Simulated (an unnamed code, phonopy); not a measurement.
# BaO: free energy at 0 K against volume, fitted and tested on a withheld row

The database entry behind the starting cell differs from later determinations by our own check (about 0.7 % short), so it need not match the best structure at ambient conditions.

System: BaO, 1 Ba and 1 O in the cell, space group Fm-3m. From the study “BaO (Fm-3m): a volume series of phonon spectra”.

Method: DFT LDA, scalar-relativistic, plane waves, PAW; PAW set soft_1 (unnamed code). Settings shared by all rows: cutoff 420 eV.

Computed values, one withheld:

```tsv
volume (Å³/atom)	free energy at 0 K (meV/atom)
19.457	6.84
19.758	2.32
20.059	?
20.36	0.88
20.661	3.55
21.062	10.17
```

What free energy at 0 K should the row at volume = 20.059 Å³/atom hold? Fit a suitable law to the other rows.

**Law.** Energy against volume follows the Birch–Murnaghan form, which is a polynomial in the Eulerian strain: second order (which fixes B′ at 4), a parabola in t = (V/20.36)^(−2/3) − 1. In symbols, E = c0 + c1 t + c2 t², with free energy at 0 K in meV/atom.

**Fit.** Least squares on 5 rows gives c0 = 0.87967, c1 = -159.52 and c2 = 11496.9.

```tsv
volume (Å³/atom)	t	computed	fit	computed − fit
19.457	0.030706	6.84	6.821	0.019
19.758	0.020211	2.32	2.352	-0.032
20.36	0	0.88	0.880	0.000
20.661	-0.0097361	3.55	3.523	0.027
21.062	-0.022345	10.17	10.185	-0.015
```

The slope vanishes at t = 0.006938, so the minimum lies at V = 20.36 × (1 + t)^(−3/2) = 20.15 Å³/atom. There B = V d²E/dV² = (4/9)(1 + t)² (d²E/dt²) / V = 82.4 GPa.

**Prediction.** At volume = 20.059 Å³/atom, t = 0.009979, so the law predicts 0.433 meV/atom. The computed value is 0.42 meV/atom, 0.013 below the prediction. The row lies between fitted rows, so this is an interpolation. The miss is smaller than the rms residual of the fit, 0.022.

Measured cost of this study's runs, whether or not they are used above (unnamed code, LDA, BaO, 2 atoms, cutoff 420 eV), all on 8 threads of Arm Neoverse V1, shared host:

| run | k-mesh | q-mesh | runs | wall time |
| --- | --- | --- | --- | --- |
| SCF | 6×6×6 | – | 1 | 0.87 s |
| cell relaxation | 8×8×8 | – | 2 | 0.7 to 2 s each |
| DFPT phonons | 8×8×8 | 4×4×4 | 6 | 32 to 37 s each |
| SCF | 8×8×8 | – | 5 | 0.41 to 0.97 s each |

[Logs are printed without paths, hosts, clocks, repeated set-up lines and the standing remarks that a program may print on its own settings, such as how far it seeks lower states.]

[Hosts, paths, dates, database ids (printed as entryN), source tags and the programs' standing remarks are cut or masked in the printed files.]

[A step with changed settings may run another functional than the one named; its input shows which.]
